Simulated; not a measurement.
# Thermal conductivity of cubic CeO₂ at a boundary length of 30 nm, and the heating of a thin wire

Ceria with the fluorite structure is used in fine-grained films and other small parts, where heat must leave through a solid only tens of nanometres across. A designer needs to know how much of the bulk thermal conductivity is left at that size, and how warm a narrow channel becomes. The first estimate of the heating given here contains an error. An examination of the phonon mean free paths exposes it, and it is then put right.

## A first estimate of the heating

The channel is a round wire of diameter $L$ and length $\ell$. A power $P$ enters at one end and leaves at the other.

| quantity | symbol | value | unit | origin |
| --- | --- | --- | --- | --- |
| bulk conductivity at 300 K, population part, a third of the trace | $\kappa_0$ | 12.12 | W/(m K) | computed [1] |
| mean free path below which half of κ is carried | $\Lambda_{1/2}$ | 7.56 | nm | computed [1] |
| boundary length | $L$ | 30 | nm | setting of the run |
| length of a round wire of diameter L, heated at one end and cooled at the other | $\ell$ | 150 | nm | chosen condition |
| power | $P$ | 1 | µW | chosen condition |

[1] Computed: unnamed code, plane waves and PAW, r2SCAN, three-phonon and isotope scattering, relaxation-time approximation, summed on a 19×19×19 mesh of wave vectors.

The material values are computed, not measured. The population part is the heat carried by the phonon modes themselves; the coherences between modes, which add a few per cent in the bulk, are left out throughout. Starting structures for one or more of the runs came from the Crystallography Open Database.

Fourier's law for a uniform wire of cross-section $A=\pi L^2/4$ is

$$\Delta T=\frac{P\ell}{\kappa A}.$$

Half of the heat conduction is carried by phonons with paths below 7.56 nm, about a quarter of the diameter. It seems reasonable to treat the wire as bulk material and to put in $\kappa_0$:

$$\Delta T=\frac{1.000\times10^{-6}\ \mathrm{W}\times150\times10^{-9}\ \mathrm{m}}{12.12\ \mathrm{W/(m\,K)}\times\pi\times(30\times10^{-9}\ \mathrm{m})^2/4}=17.5\ \mathrm{K}.$$

## Checking the assumption about the walls

In the relaxation-time picture each phonon mode, with heat capacity $C$ per volume, speed $v$ and mean free path $\Lambda$, contributes $Cv\Lambda/3$ to the conductivity. Matthiessen's rule adds the scattering rates, $v/\Lambda$ in the bulk and $v/L$ at the boundary. The path becomes

$$\Lambda'=\frac{\Lambda}{1+\Lambda/L},$$

and the mode's share of $\kappa$ is reduced by the factor $1/(1+\Lambda/L)$. For a round wire with fully diffuse walls, Casimir's length $L$ equals the diameter.

The simplest use of the rule gives every phonon the median path $\Lambda_{1/2}$:

$$\kappa_{\rm grey}=\frac{\kappa_0}{1+\Lambda_{1/2}/L}=\frac{12.12}{1+7.56/30}=9.68\ \mathrm{W/(m\,K)}.$$

This is already a fifth below the value used for the heating. The spectrum of paths shows where the loss arises. The cumulative share $F(\Lambda)$ is cut into half decades, and each is represented by its geometric middle. The two end bins are represented as if they too were half a decade wide.

Share of κ₀ carried by phonons in each half decade of mean free path (from the cumulative curve), and its suppression 1/(1 + Λ/L) at the geometric middle (computed: unnamed code, plane waves and PAW, r2SCAN, three-phonon and isotope scattering, relaxation-time approximation, summed on a 19×19×19 mesh of wave vectors):

| from (nm) | to (nm) | share | Λ (nm) | 1/(1 + Λ/L) | product |
| --- | --- | --- | --- | --- | --- |
| 0 | 1.00 | 0.010 | 0.562 | 0.9816 | 0.0098 |
| 1.00 | 3.16 | 0.146 | 1.78 | 0.9440 | 0.1378 |
| 3.16 | 10.0 | 0.420 | 5.62 | 0.8422 | 0.3537 |
| 10.0 | 31.6 | 0.186 | 17.8 | 0.6276 | 0.1167 |
| 31.6 | 100 | 0.143 | 56.2 | 0.3480 | 0.0498 |
| 100 | 316 | 0.063 | 178 | 0.1442 | 0.0091 |
| 316 | end | 0.032 | 562 | 0.0507 | 0.0016 |
| sum |  | 1.000 |  |  | 0.6785 |

The suppression factors are well under one where much of the heat is carried: 0.8422 in the largest bin, 0.6276 in the next and 0.3480 in the one after. The bulk conductivity therefore can't be right for this wire.

The fault lies in the argument from the median path. A path of a quarter of the diameter is not small against it, and half of the conduction belongs to paths that are longer still. The walls shorten them all.

## The corrected values

The sum over the bins gives

$$\kappa_{\rm spec}=\kappa_0\sum_i\frac{\Delta F_i}{1+\Lambda_i/L}=12.12\times0.6785=8.22\ \mathrm{W/(m\,K)}.$$

The single path that would give the same reduction at this size is

$$\Lambda_{\rm eff}=L\left(\frac{1}{0.6785}-1\right)=30\ \mathrm{nm}\times\left(\frac{1}{0.6785}-1\right)=14.2\ \mathrm{nm},$$

nearly twice the median. With the reduced conductivity the heating becomes

$$\Delta T=\frac{1.000\times10^{-6}\times150\times10^{-9}}{8.22\times\pi\times(30\times10^{-9})^2/4}\ \mathrm{K}=25.8\ \mathrm{K}.$$

Removing the wall factor again gives back the first, wrong estimate, $\Delta T_{\rm bulk}=25.8\times0.6785=17.5$ K. This holds by construction, since the two results differ only in that factor; it is not an independent test. The value to use is 25.8 K.

| step | symbol | value | unit |
| --- | --- | --- | --- |
| conductivity with the one path Λ½ | $\kappa_{\rm grey}$ | 9.68 | W/(m K) |
| conductivity from the spectrum | $\kappa_{\rm spec}$ | 8.22 | W/(m K) |
| single path that would give the same result at this size | $\Lambda_{\rm eff}$ | 14.2 | nm |
| temperature difference | $\Delta T$ | 25.8 | K |
| the same with the bulk conductivity | $\Delta T_{\rm bulk}$ | 17.5 | K |

| quantity | estimate | reference | unit | estimate less reference |
| --- | --- | --- | --- | --- |
| conductivity, one path | 9.68 | 8.30 (a) | W/(m K) | +1.38 (+16.6 %) |
| conductivity, binned spectrum | 8.22 | 8.30 (a) | W/(m K) | −0.080 (−1.0 %) |

(a) Full calculation: unnamed code, plane waves and PAW, r2SCAN, three-phonon and isotope scattering, relaxation-time approximation, summed on a 19×19×19 mesh of wave vectors, a boundary rate v/L added to every mode.

## What the comparison shows

The reference is a fuller calculation that applies the same boundary rule to each mode separately. The binned sum agrees with it within the coarseness of the bins. This confirms the binning, but it tests neither the rule nor the bulk conductivity.

The one-path value is too high by 1.38 W/(m K), and the table of shares shows why. Paths above 31.6 nm carry about 24 % of the bulk conduction and keep only about 6 % of $\kappa_0$. They account for more than half of the total loss, yet the one-path model reduces them by only a fifth. It also cuts the shortest paths too strongly, which offsets part of the error.

The run's values at all its boundary lengths, 300 K (computed: unnamed code, plane waves and PAW, r2SCAN, three-phonon and isotope scattering, relaxation-time approximation, summed on a 19×19×19 mesh of wave vectors):

| L (nm) | κ (W/(m K)) | one-path model |
| --- | --- | --- |
| 10 | 6.08 | 6.90 |
| 100 | 10.1 | 11.3 |
| 300 | 11.1 | 11.8 |
| 1000 | 11.8 | 12.0 |
| 10000 | 12.1 | 12.1 |
| 100000 | 12.1 | 12.1 |

The excess of the one-path model is 0.82 W/(m K) at 10 nm and about 1.2 W/(m K) at 100 nm, and it fades only towards micrometre sizes. As $L$ grows, the remaining loss comes increasingly from the longest paths, so $\Lambda_{\rm eff}$ grows too. No single path describes ceria at all sizes.

At 30 nm, then, the conductivity falls by about a fifth according to the median path and by about a third according to the spectrum. The wire's temperature difference is about one and a half times what the bulk value predicts.

## How far the heating figure can be trusted

The bulk conductivity may well be wrong by 20 % for an oxide at this level of theory. If the error lies in a common factor on all bulk paths, the walls soften it. The logarithmic derivative of $\Lambda/(1+\Lambda/L)$ with respect to $\Lambda$ is $1/(1+\Lambda/L)$, which averages about 0.8 when weighted by the heat each bin still carries. The conductivity of the wire would then be wrong by about 16 %, and $\Delta T$ by a similar amount in the opposite direction.

The heating figure itself has not been tested against a fuller calculation or a measurement. Partly specular walls would raise the conductivity and lower $\Delta T$. Dopants and oxygen vacancies, common in working ceria, would do the reverse, and contact resistance would add to the temperature difference. In a fine-grained film $L$ is comparable to the grain size only if the grain boundaries scatter phonons strongly; boundaries that transmit many of them correspond to a longer $L$.

## The next calculation

The next step would be to solve the linearised Boltzmann equation without the relaxation-time approximation. That approximation treats collisions that conserve crystal momentum as if they directly resisted the heat flow. Removing it should raise the conductivity and lower $\Delta T$. Adding four-phonon scattering afterwards would act in the opposite direction.

Wall times in the study that this comes from, which may hold more runs than are used here (r2SCAN, CeO2, cutoff 500 eV), all on 1 × NVIDIA GB200 with 18 threads of Arm Neoverse V2, shared host:

| run | atoms | k-mesh | q-mesh | third-order supercell | dense mesh | wall time |
| --- | --- | --- | --- | --- | --- | --- |
| cell relaxation | 3 | 10×10×10 | – | – | – | 6.3 s |
| cell relaxation | 3 | 12×12×12 | – | – | – | 2.3 s |
| finite-displacement phonons and thermal conductivity | 3 in the unit cell | 6×6×6 | 6×6×6 | 3×3×3 | 19×19×19 | 6.5 min |
